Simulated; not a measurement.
Rows from a G0W0 calculation on In2S3 (R-3c) (G0W0 on LDA+U, plane waves, PAW; PAW set soft_1; 2×2×2 mesh, 910 empty bands, screening to 150 eV, PAW set soft_1 files), in eV. Spin-orbit coupling is left out.

```
row                        k  band  start       Σx  Σc at the solution      Vxc
  A                        Γ    c1  7.238  -11.923              -4.287  -16.562
  B  (0.000, -0.500, -0.500)    v1  6.729  -18.629               2.205  -16.087
  C  (0.000, -0.500, -0.500)    c2  9.566  -11.393              -4.106  -15.764
  D                        Γ    c2  9.242  -11.286              -3.914  -15.418
  E                        Γ    v1  6.669  -18.285               2.236  -15.718
  F  (0.000, -0.500, -0.500)    c1  9.460  -10.635              -4.467  -15.439
```

Question: Work out each quasiparticle level and how far it moved.

The quasiparticle equation reads E = start + Σx + Σc(E) − Vxc.

```
row  E (eV)  shift (eV)
  A   7.589      +0.351
  B   6.393      −0.336
  C   9.830      +0.265
  D   9.459      +0.217
  E   6.338      −0.330
  F   9.796      +0.337
```

The gap over the computed points goes from 0.51 eV to 1.20 eV.

Limits: not at the basis limit; mesh may overstate the screening; no spin-orbit coupling; coarse k mesh.

The run (G0W0, LDA+U, In2S3, 10 atoms, k-mesh 2×2×2, cutoff 420 eV, 910 empty bands, screening cutoff 150 eV, contour deformation) took 15 s on 1 × NVIDIA H100 80GB HBM3 (shared by up to 6 runs) with 2 threads of AMD EPYC 7R13 (Zen 3), shared host.

[Paths, hosts, dates, memory and timing lines, banners, echoed tables and standing remarks are left out of the program output.]

[Logs are printed without paths, hosts, clocks, repeated set-up lines and the standing remarks that a program may print on its own settings, such as how far it seeks lower states.]

[Runs of the session that timed out or met a known fault of the program may be left out.]

[Cells called generated may have been cut or substituted from an entry of the Crystallography Open Database or the Materials Project.]

[Hosts, paths, dates, database ids (printed as entryN), source tags and the programs' standing remarks are cut or masked in the printed files.]
